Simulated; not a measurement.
**V_O (site 2) in NbInO4 (P2/c), charge 0**

Wanted: the geometry of V_O (site 2) at charge 0 in NbInO4 (P2/c), and the states that it brings. We take a cell of 24 host atoms with 1 O taken out.

Program: an electronic-structure code. Level of theory: plane-wave PAW DFT, PBEsol; relaxation and single points of a defect supercell. Results are calculated unless marked as measured.

**1. Set-up**

The cell holds 23 atoms: 4 Nb, 4 In and 15 O. Cell: a = 7.749 Å, b = 7.007 Å, c = 7.557 Å, α = 64.2°, β = 55.5°, γ = 61.4°. It derives from NbInO4 (space group P2/c). Nearest the centre at fractional (0.130, 0.771, 0.489): Nb1 at 1.88 Å, In7 at 2.15 Å, In6 at 2.24 Å, O22 at 2.81 Å, O14 at 2.82 Å, O12 at 2.88 Å, O16 at 2.88 Å, O10 at 2.92 Å.

The host's dielectric constants go in as inputs: principal values (5.11, 5.33, 5.60) for the electrons alone, principal values (17.26, 18.81, 26.69) with the ions, from a response run on this crystal (DFPT, PBEsol) at that run's own cell.

The cell's shortest repeat is 7.0 Å.

**2. Geometry, PBEsol**

Each atom starts 0.05 Å or so off its site in a random direction. Forces are taken at one point at (¼, ¼, ¼).

File q0.relax/input.yaml:

```yaml
crystal:
  lattice:
    - [-0.08358643, 5.79628441, 5.14261043]
    - [4.76602246, 0.0, 5.13678082]
    - [4.84960888, 5.79628441, -0.00582962]
  atoms:
    - { symbol: Nb, position: [0.28665504, 0.46334496, 0.53665504] }
    - { symbol: Nb, position: [0.78665504, 0.96334496, 0.03665504] }
    - { symbol: Nb, position: [0.21334496, 0.03665504, 0.96334496] }
    - { symbol: Nb, position: [0.71334496, 0.53665504, 0.46334496] }
    - { symbol: In, position: [0.28468188, 0.46531812, 0.03468188] }
    - { symbol: In, position: [0.78468188, 0.96531812, 0.53468188] }
    - { symbol: In, position: [0.21531812, 0.03468188, 0.46531812] }
    - { symbol: In, position: [0.71531812, 0.53468188, 0.96531812] }
    - { symbol: O, position: [0.26101039, 0.13982246, 0.1197283] }
    - { symbol: O, position: [0.76101039, 0.63982246, 0.6197283] }
    - { symbol: O, position: [0.3697283, 0.72943886, 0.01101039] }
    - { symbol: O, position: [0.8697283, 0.22943886, 0.51101039] }
    - { symbol: O, position: [0.23898961, 0.36017754, 0.3802717] }
    - { symbol: O, position: [0.73898961, 0.86017754, 0.8802717] }
    - { symbol: O, position: [0.6302717, 0.27056114, 0.98898961] }
    - { symbol: O, position: [0.06065518, 0.37698403, 0.83740656] }
    - { symbol: O, position: [0.56065518, 0.87698403, 0.33740656] }
    - { symbol: O, position: [0.08740656, 0.97495424, 0.81065518] }
    - { symbol: O, position: [0.58740656, 0.47495424, 0.31065518] }
    - { symbol: O, position: [0.43934482, 0.12301597, 0.66259344] }
    - { symbol: O, position: [0.93934482, 0.62301597, 0.16259344] }
    - { symbol: O, position: [0.41259344, 0.52504576, 0.68934482] }
    - { symbol: O, position: [0.91259344, 0.02504576, 0.18934482] }
  host:
    repeats: [1, 1, 1]
    atoms:
      - { symbol: Nb, position: [0.28665504, 0.46334496, 0.53665504] }
      - { symbol: Nb, position: [0.78665504, 0.96334496, 0.03665504] }
      # ... 22 more atoms of the perfect host
basis:
  ecutwfc: 420
  xc_grid: 2
hamiltonian:
  xc: pbesol
  pseudopotentials: { kind: paw, paw: { folder: soft_1 }, xc_functional: pbe }
kpoints:
  mp_grid: { grid: [1, 1, 1], shift: [0.25, 0.25, 0.25] }
scf:
  occupations: { method: fixed }
  max_iter: 100
output:
  forces: true
  charged_corrections:
    epsilon: [[5.36, 0.0, 0.09], [0.0, 5.11, 0.0], [0.09, 0.0, 5.57]]
    static_epsilon: [[21.05, 0.0, 3.55], [0.0, 17.26, 0.0], [3.55, 0.0, 24.45]]
    defect_position: [0.130272, 0.770561, 0.48899]
relax:
  f_tol: 0.02
  max_steps: 80
  random_displacement: { amplitude: 0.05, seed: 8894 }
checkpoint:
  write: "../q0.relax.run"
  compress: false
  write_wavefunctions: true
  write_every: 100000
```

On the command line:

```sh
dft run input.yaml --threads 4 --pin off --max-ram 15073MiB --backend cpu --events-out ev --progress --plain --runs-dir out
```

Numbers of over 12 decimals in the logs are rounded to 6 here.

Output:

```text
[... repeated set-up lines and file paths are left out, and long positions are rounded to six places ...]
Engine: dft, aarch64-unknown-linux-gnu
Pseudopotentials: kind: paw
Pseudopotential: Nb, paw, valence charge 13, recommended cutoff 420 eV (normal), soft_1/Nb.paw
Pseudopotential: In, paw, valence charge 13, recommended cutoff 420 eV (normal), soft_1/In.paw
Pseudopotential: O, paw, valence charge 6, recommended cutoff 420 eV (normal), soft_1/O.paw
Functional definition: PBEsol
  exchange = pbesol_x
  correlation = pbesol_c
Crystal: 23 atoms, lattice volume = 289.109 Å³
Basis set: ecut = 420 eV, 5665 PW (Γ), exchange–correlation on 108×96×108 points (8 copies of the dense FFT grid, shifted against one another)
Bands: 120, of which v1, the nominal top of the filled ones, is band 97 counted from 1 (96 counted from 0)
Symmetry: 1 space group operations
k-points: 1
Non-local potential: Nb, projectors of the file, l = 0: 3, l = 1: 2, l = 2: 2, l = 3: 1
Non-local potential: In, projectors of the file, l = 0: 2, l = 1: 2, l = 2: 2, l = 3: 1
Non-local potential: O, projectors of the file, l = 0: 2, l = 1: 2, l = 2: 1
PAW form: soft (Blöchl's): semilocal exchange-correlation on the pseudo side does not see the compensation charge
PAW frozen core: Nb, regenerated for the run's functional, and the local potential with it (the file was generated under x = pbe(κ = 0.804, μ = 0.219515), c = pbe(β = 0.066725))
PAW frozen core: In, regenerated for the run's functional, and the local potential with it (the file was generated under x = pbe(κ = 0.804, μ = 0.219515), c = pbe(β = 0.066725))
PAW frozen core: O, regenerated for the run's functional, and the local potential with it (the file was generated under x = pbe(κ = 0.804, μ = 0.219515), c = pbe(β = 0.066725))
PAW one-centre angular grid: Nb, 590 points (default); XC on 64 Gauss nodes
PAW one-centre angular grid: In, 590 points (default); XC on 64 Gauss nodes
PAW one-centre angular grid: O, 110 points (default); XC on 64 Gauss nodes
Initial density: superposition of atomic densities (chi_scale 0.1, normalization cell, long waves kept (reshape's long-wave potential 0.11 eV rms))
Initial wavefunctions: pseudopotential atomic-orbital guess
Functional: x = pbesol(κ = 0.804, μ = 0.123457), c = pbesol(β = 0.046)
SCF iter   1: F=—  HF=-48511.194050 eV  |F-HF|=—  |Δ(HF+E_count)|=         —  Δρ=7.77e-2  dr2=1.84e1  ethr=3.10e-3  ⟨swp⟩=4.0  Hψ=346  notcnv=0  defer=21
preconditioner: auto → Resta (q_TF=auto, 2.553 Å⁻¹)  ε∞=5.1  [insulator: Δε(μ)=1.613 eV  Ē_g=13.752 eV  n_scr=78 (ndim 8)  ℏωp=27.8 eV  f_vac=0.000  ε∞_Penn≈5.1]
SCF iter   2: F=—  HF=-48507.966141 eV  |F-HF|=—  |Δ(HF+E_count)|=    3.23e0  Δρ=4.21e-2  dr2=2.74e0  ethr=3.10e-3  ⟨swp⟩=2.0  Hψ=217  notcnv=0  defer=21
SCF iter   3: F=—  HF=-48507.542547 eV  |F-HF|=—  |Δ(HF+E_count)|=   4.24e-1  Δρ=1.89e-2  dr2=8.63e-1  ethr=1.41e-3  ⟨swp⟩=2.0  Hψ=152  notcnv=0  defer=21
SCF iter   4: F=—  HF=-48507.435141 eV  |F-HF|=—  |Δ(HF+E_count)|=   1.07e-1  Δρ=6.49e-3  dr2=1.45e-1  ethr=4.45e-4  ⟨swp⟩=3.0  Hψ=213  notcnv=0  defer=21
SCF iter   5: F=—  HF=-48507.424093 eV  |F-HF|=—  |Δ(HF+E_count)|=   1.10e-2  Δρ=2.58e-3  dr2=1.98e-2  ethr=7.47e-5  ⟨swp⟩=3.0  Hψ=186  notcnv=0  defer=21
SCF iter   6: F=—  HF=-48507.426363 eV  |F-HF|=—  |Δ(HF+E_count)|=   2.27e-3  Δρ=8.70e-4  dr2=2.57e-3  ethr=1.02e-5  ⟨swp⟩=2.0  Hψ=152  notcnv=0  defer=21
SCF iter   7: F=—  HF=-48507.427522 eV  |F-HF|=—  |Δ(HF+E_count)|=   1.16e-3  Δρ=6.16e-4  dr2=1.06e-3  ethr=1.33e-6  ⟨swp⟩=2.0  Hψ=190  notcnv=0  defer=21
SCF iter   8: F=—  HF=-48507.427481 eV  |F-HF|=—  |Δ(HF+E_count)|=   4.12e-5  Δρ=1.50e-4  dr2=7.35e-5  ethr=5.46e-7  ⟨swp⟩=2.0  Hψ=180  notcnv=0  defer=21
SCF iter   9: F=—  HF=-48507.427516 eV  |F-HF|=—  |Δ(HF+E_count)|=   3.52e-5  Δρ=6.27e-5  dr2=1.27e-5  ethr=3.79e-8  ⟨swp⟩=2.0  Hψ=172  notcnv=0  defer=21
SCF iter  10: F=-48507.427524 eV  HF=-48507.427525 eV  |F-HF|=1.17e-6  |Δ(HF+E_count)|=   8.94e-6  Δρ=3.29e-5  dr2=3.38e-6  ethr=5.15e-9  ⟨swp⟩=4.0  Hψ=362  notcnv=0
SCF 1 converged in 10 iterations: F = -48507.427524 eV  dr2 = 3.38e-6
  greatest PAW one-centre occupation: 0.998 electrons in one spin orbital (limit 2), on the Nb atom at site 2 (counted from 0), in its partial waves of l = 0
relax step   1: F+E_penalty+E_count = -48507.42752373 eV  Δ(F+E_penalty+E_count) = +0.000e0 eV  max|allowed force component| = 1.528e0 eV/Å  Δτ_max = 0.0000 Å  (10 SCF iters, dr2 threshold 1.00e-5 eV, accepted)
[... the SCF cycles and remarks between the steps are left out from here to the last step ...]
relax step   2: F+E_penalty+E_count = -48508.27706330 eV  Δ(F+E_penalty+E_count) = -8.495e-1 eV  max|allowed force component| = 7.351e-1 eV/Å  Δτ_max = 0.1843 Å  (7 SCF iters, dr2 threshold 1.00e-4 eV, accepted)
relax step   3: F+E_penalty+E_count = -48508.52757399 eV  Δ(F+E_penalty+E_count) = -2.505e-1 eV  max|allowed force component| = 6.466e-1 eV/Å  Δτ_max = 0.2000 Å  (7 SCF iters, dr2 threshold 3.38e-5 eV, accepted)
relax step   4: F+E_penalty+E_count = -48508.68950556 eV  Δ(F+E_penalty+E_count) = -1.619e-1 eV  max|allowed force component| = 5.120e-1 eV/Å  Δτ_max = 0.1221 Å  (7 SCF iters, dr2 threshold 9.68e-5 eV, accepted)
relax step   5: F+E_penalty+E_count = -48508.78163108 eV  Δ(F+E_penalty+E_count) = -9.213e-2 eV  max|allowed force component| = 5.491e-1 eV/Å  Δτ_max = 0.2000 Å  (7 SCF iters, dr2 threshold 1.00e-4 eV, accepted)
relax step   6: F+E_penalty+E_count = -48508.83633983 eV  Δ(F+E_penalty+E_count) = -5.471e-2 eV  max|allowed force component| = 4.010e-1 eV/Å  Δτ_max = 0.1094 Å  (6 SCF iters, dr2 threshold 1.00e-4 eV, accepted)
relax step   7: F+E_penalty+E_count = -48508.84038526 eV  Δ(F+E_penalty+E_count) = -4.045e-3 eV  max|allowed force component| = 4.652e-1 eV/Å  Δτ_max = 0.1437 Å  (6 SCF iters, dr2 threshold 8.58e-5 eV, accepted)
relax step   8: F+E_penalty+E_count = -48508.89009921 eV  Δ(F+E_penalty+E_count) = -4.971e-2 eV  max|allowed force component| = 1.838e-1 eV/Å  Δτ_max = 0.0797 Å  (6 SCF iters, dr2 threshold 1.00e-4 eV, accepted)
relax step   9: F+E_penalty+E_count = -48508.89656484 eV  Δ(F+E_penalty+E_count) = -6.466e-3 eV  max|allowed force component| = 1.071e-1 eV/Å  Δτ_max = 0.0214 Å  (6 SCF iters, dr2 threshold 5.27e-6 eV, accepted)
relax step  10: F+E_penalty+E_count = -48508.90050045 eV  Δ(F+E_penalty+E_count) = -3.936e-3 eV  max|allowed force component| = 6.761e-2 eV/Å  Δτ_max = 0.0248 Å  (6 SCF iters, dr2 threshold 1.79e-6 eV, accepted)
relax step  11: F+E_penalty+E_count = -48508.89831412 eV  Δ(F+E_penalty+E_count) = +2.186e-3 eV  max|allowed force component| = 1.606e-1 eV/Å  Δτ_max = 0.0906 Å  (7 SCF iters, dr2 threshold 1.55e-6 eV, rejected (line search))
relax step  12: F+E_penalty+E_count = -48508.90507118 eV  Δ(F+E_penalty+E_count) = -4.571e-3 eV  max|allowed force component| = 2.650e-2 eV/Å  Δτ_max = 0.0431 Å  (9 SCF iters, accepted)
relax step  13: F+E_penalty+E_count = -48508.90554203 eV  Δ(F+E_penalty+E_count) = -4.708e-4 eV  max|allowed force component| = 3.451e-2 eV/Å  Δτ_max = 0.0284 Å  (8 SCF iters, accepted)
relax step  14: F+E_penalty+E_count = -48508.90529080 eV  Δ(F+E_penalty+E_count) = +2.512e-4 eV  max|allowed force component| = 5.467e-2 eV/Å  Δτ_max = 0.0160 Å  (7 SCF iters, rejected (line search))
relax step  15: F+E_penalty+E_count = -48508.90570755 eV  Δ(F+E_penalty+E_count) = -1.655e-4 eV  max|allowed force component| = 5.069e-2 eV/Å  Δτ_max = 0.0068 Å  (7 SCF iters, accepted)
relax step  16: F+E_penalty+E_count = -48508.90589432 eV  Δ(F+E_penalty+E_count) = -1.868e-4 eV  max|allowed force component| = 1.707e-2 eV/Å  Δτ_max = 0.0049 Å  (5 SCF iters, dr2 threshold 2.57e-6 eV, accepted)
iter 1 solved again at ethr=2.91e-10 eV; its pass at ethr=3.10e-3 eV (dr2=5.64e-7 eV) is discarded
SCF iter   1: F=—  HF=-48508.905903 eV  |F-HF|=—  |Δ(HF+E_count)|=         —  Δρ=1.30e-5  dr2=5.63e-7  ethr=2.91e-10  ⟨swp⟩=1.0  Hψ=300  notcnv=0  defer=17
SCF iter   2: F=—  HF=-48508.905895 eV  |F-HF|=—  |Δ(HF+E_count)|=   7.99e-6  Δρ=5.94e-6  dr2=1.40e-7  ethr=2.90e-10  ⟨swp⟩=2.0  Hψ=173  notcnv=0  defer=17
SCF iter   3: F=-48508.905895 eV  HF=-48508.905895 eV  |F-HF|=1.27e-8  |Δ(HF+E_count)|=   8.82e-9  Δρ=3.21e-6  dr2=5.50e-8  ethr=5.15e-11  ⟨swp⟩=4.0  Hψ=321  notcnv=0
SCF 17 converged in 3 iterations: F = -48508.905895 eV  dr2 = 5.50e-8
relax step  17: F+E_penalty+E_count = -48508.90589461 eV  Δ(F+E_penalty+E_count) = -2.935e-7 eV  max|allowed force component| = 1.711e-2 eV/Å  Δτ_max = 0.0000 Å  (3 SCF iters, accepted)
NSCF: frozen V_eff on 1 k-points
the band table was solved once a step of the walk had ended and its energy, with any forces and stress, was formed, with the checks that follow a solve (580 applications of the Hamiltonian). They found nothing against the state; [...]
SCF converged after 3 iterations
Free energy (F): -48508.905895 eV
Harris-Foulkes:  -48508.905895 eV  (|F-HF|=1.27e-8)
Internal energy: -48508.905895 eV  (E = F + TS)
E sigma→0 (E₀):  -48508.905895 eV
Fermi energy:    9.725567 eV
--- Per-component energies (eV) ---
  E_band       = -694.044305
  E_kinetic    = 4892.661010
  E_local      = -12556.354668  (includes V_loc(G=0)·N_el)
  E_nonlocal   = 2477.942160
  E_hartree    = 4622.207727
  E_xc         = -2279.007478
  E_vxc        = -2511.711218  (∫ρ·V_xc dr)
  E_paw        = -31017.291626  (= ΣΔE_a)
  E_vpaw       = -2241.007021  (= ΣTr[D̂ρ^β])
  E_aug_tail   = 0.011860  (compensation charges beyond the density's cutoff)
  E_ewald      = -14651.302650
  E_core_change = 2.227771  (= ΣΔE_core)
  E_smearing   = -0.000000  (= −TS)
  E_closure    = -0.000000  (closes the sum)
  Σ components = -48508.905895   (vs F -48508.905895, Δ=0.00e0)
--- Forces (eV/Å), atoms counted from 1 ---
  atom   1  Nb     0.00899157     0.00100975     0.00258589
  atom   2  Nb     0.00225510     0.00023888    -0.00051718
  atom   3  Nb     0.00387139     0.00281474    -0.01080352
  atom   4  Nb     0.01710921     0.00181265    -0.00468472
  atom   5  In    -0.00620977    -0.00265709     0.00639406
  atom   6  In    -0.00137147     0.00066640     0.00092249
  atom   7  In     0.00117924     0.00176025    -0.00087290
  atom   8  In    -0.00230403    -0.00274715     0.00182659
  atom   9  O      0.00229217    -0.00002796     0.00176283
  atom  10  O      0.00169724     0.00314413    -0.00164457
  atom  11  O      0.00146767     0.00104998     0.00178280
  atom  12  O      0.00043198     0.00021543     0.00033275
  atom  13  O     -0.00100385    -0.00042456    -0.00000006
  atom  14  O     -0.00454717    -0.00207931    -0.00160265
  atom  15  O      0.00120268    -0.00015004     0.00267833
  atom  16  O     -0.00335885    -0.00119972     0.00083975
  atom  17  O     -0.00513640     0.00239859    -0.00325342
  atom  18  O     -0.00156351    -0.00379153     0.00290848
  atom  19  O     -0.00904550    -0.00426056     0.00074809
  atom  20  O     -0.00423110     0.00035778     0.00034497
  atom  21  O     -0.00139225    -0.00140628     0.00150608
  atom  22  O     -0.00298295     0.00127622    -0.00095112
  atom  23  O      0.00267456     0.00201235    -0.00024494
  max |Σ_I F_I| component: 5.80e-5 eV/Å
--- Band table (eV) ---
  k-point 0: bands = ["-45.7143", "-45.6938", "-45.5869", "-45.3879", [... 112 left out ...] "16.3742", "16.5428", "16.6539", "16.9418"]
--- Relaxed structure (17 steps of the walk, 15 accepted, 0 SCFs on fresh bases) ---
  F+E_penalty+E_count = -48508.90589461 eV   max|allowed force component| = 1.711e-2 eV/Å
  atoms:
    - { symbol: Nb, position: [0.316169, 0.407213, 0.535965] }
    - { symbol: Nb, position: [0.775473, 0.973846, 0.035499] }
    - { symbol: Nb, position: [0.205562, 0.033636, 0.970247] }
    - { symbol: Nb, position: [0.716298, 0.552331, 0.463169] }
    - { symbol: In, position: [0.278343, 0.465184, 0.032326] }
    - { symbol: In, position: [0.818823, 0.951525, 0.530809] }
    - { symbol: In, position: [0.219690, -0.066967, 0.483889] }
    - { symbol: In, position: [0.716830, 0.534655, 0.964387] }
    - { symbol: O, position: [0.264373, 0.140093, 0.111577] }
    - { symbol: O, position: [0.768744, 0.641835, 0.626005] }
    - { symbol: O, position: [0.360712, 0.731408, 0.016442] }
    - { symbol: O, position: [0.821307, 0.248560, 0.533278] }
    - { symbol: O, position: [0.223802, 0.382900, 0.376725] }
    - { symbol: O, position: [0.726985, 0.862332, 0.888169] }
    - { symbol: O, position: [0.622433, 0.280697, 0.988225] }
    - { symbol: O, position: [0.068315, 0.394692, 0.836228] }
    - { symbol: O, position: [0.562288, 0.888898, 0.345640] }
    - { symbol: O, position: [0.074365, 0.989216, 0.815485] }
    - { symbol: O, position: [0.571851, 0.501811, 0.307929] }
    - { symbol: O, position: [0.451143, 0.111283, 0.653791] }
    - { symbol: O, position: [0.931571, 0.628883, 0.157720] }
    - { symbol: O, position: [0.396056, 0.559260, 0.677638] }
    - { symbol: O, position: [0.905477, 0.037426, 0.189677] }
```

Run time: 27 s. Hardware: 4 threads of Arm Neoverse V1, shared host; peak memory 0.57 GiB.

Step by step:

| step | energy less that of the first step (eV) | largest force component (eV/Å) |
| --- | --- | --- |
| 1 | 0.0000 | 1.5278 |
| 2 | -0.8495 | 0.7351 |
| 3 | -1.1001 | 0.6466 |
| 4 | -1.2620 | 0.5120 |
| 5 | -1.3541 | 0.5491 |
| 6 | -1.4088 | 0.4010 |
| 7 | -1.4129 | 0.4652 |
| 8 | -1.4626 | 0.1838 |
| 9 | -1.4690 | 0.1071 |
| 10 | -1.4730 | 0.0676 |
| 11 | -1.4708 | 0.1606 |
| 12 | -1.4775 | 0.0265 |
| 13 | -1.4780 | 0.0345 |
| 14 | -1.4778 | 0.0547 |
| 15 | -1.4782 | 0.0507 |
| 16 | -1.4784 | 0.0171 |
| 17 | -1.4784 | 0.0171 |

Relaxation steps 11, 14 were tried and not accepted.

The atoms that moved most (Å, from the sites as typed, ahead of the random displacement, the mean shift of all atoms taken out):

| atom | dx | dy | dz | length |
| --- | --- | --- | --- | --- |
| In7 | -0.406 | 0.144 | -0.488 | 0.651 |
| Nb1 | -0.284 | 0.178 | -0.125 | 0.358 |
| O12 | 0.192 | -0.141 | -0.139 | 0.276 |
| In6 | -0.098 | 0.186 | 0.116 | 0.241 |
| O22 | 0.097 | -0.153 | 0.102 | 0.208 |
| O16 | 0.067 | 0.048 | 0.142 | 0.164 |
| O19 | 0.105 | -0.095 | 0.070 | 0.158 |
| O13 | 0.081 | -0.098 | 0.050 | 0.137 |

Final coordinates:

```xyz
23
Lattice="-0.0836 5.7963 5.1426 4.7660 0.0000 5.1368 4.8496 5.7963 -0.0058" Properties=species:S:1:pos:R:3 pbc="T T T"
Nb    4.5136    4.9392    3.7146
Nb    4.7487    4.7006    8.9902
Nb    4.8484    6.8153    1.2242
Nb    4.8187    6.8365    6.5181
In    2.3506    1.8007    3.8208
In    7.0408    7.8228    9.0956
In    2.0091    4.0781    0.7830
In    7.1652    9.7448    6.4272
O     1.1867    2.1791    2.0785
O     6.0306    8.0844    7.2467
O     3.5355    2.1861    5.6120
O     3.7022    7.8516    5.4974
O     3.6332    3.4808    3.1156
O     8.3564    9.3619    8.1630
O     6.0783    9.3358    4.6370
O     5.9308    5.2430    2.3739
O     5.8657    5.2626    7.4557
O     8.6632    5.1578    5.4591
O     3.8372    5.0995    5.5167
O     3.6633    6.4045    2.8879
O     3.6843    6.3138    8.0202
O     5.9186    6.2234    4.9056
O     1.0225    6.3478    4.8477
```

The largest force component ends at 0.0171 eV/Å, within the tolerance of 0.02 eV/Å. The energy fell by 1.48 eV, counted from the randomly displaced start.

The atoms nearest to the centre after the run:

| atom | distance (Å) |
| --- | --- |
| In7 | 1.570 |
| In6 | 2.021 |
| Nb1 | 2.227 |
| O22 | 2.651 |
| O16 | 2.795 |
| O19 | 2.810 |
| O13 | 2.837 |
| O10 | 2.838 |
| O14 | 2.893 |

(Continued in part 2 of 2.)

[Logs are printed without paths, hosts, clocks, repeated set-up lines and the standing remarks that a program may print on its own settings, such as how far it seeks lower states.]

[Hosts, paths, dates, database ids (printed as entryN), source tags and the programs' standing remarks are cut or masked in the printed files.]

[A defect's name tells the site on which it was built; relaxed atoms can leave that site.]

[For some hosts the program warned that the k-mesh of the response run may be too coarse for force constants and the static dielectric constant; such warnings are not shown here.]
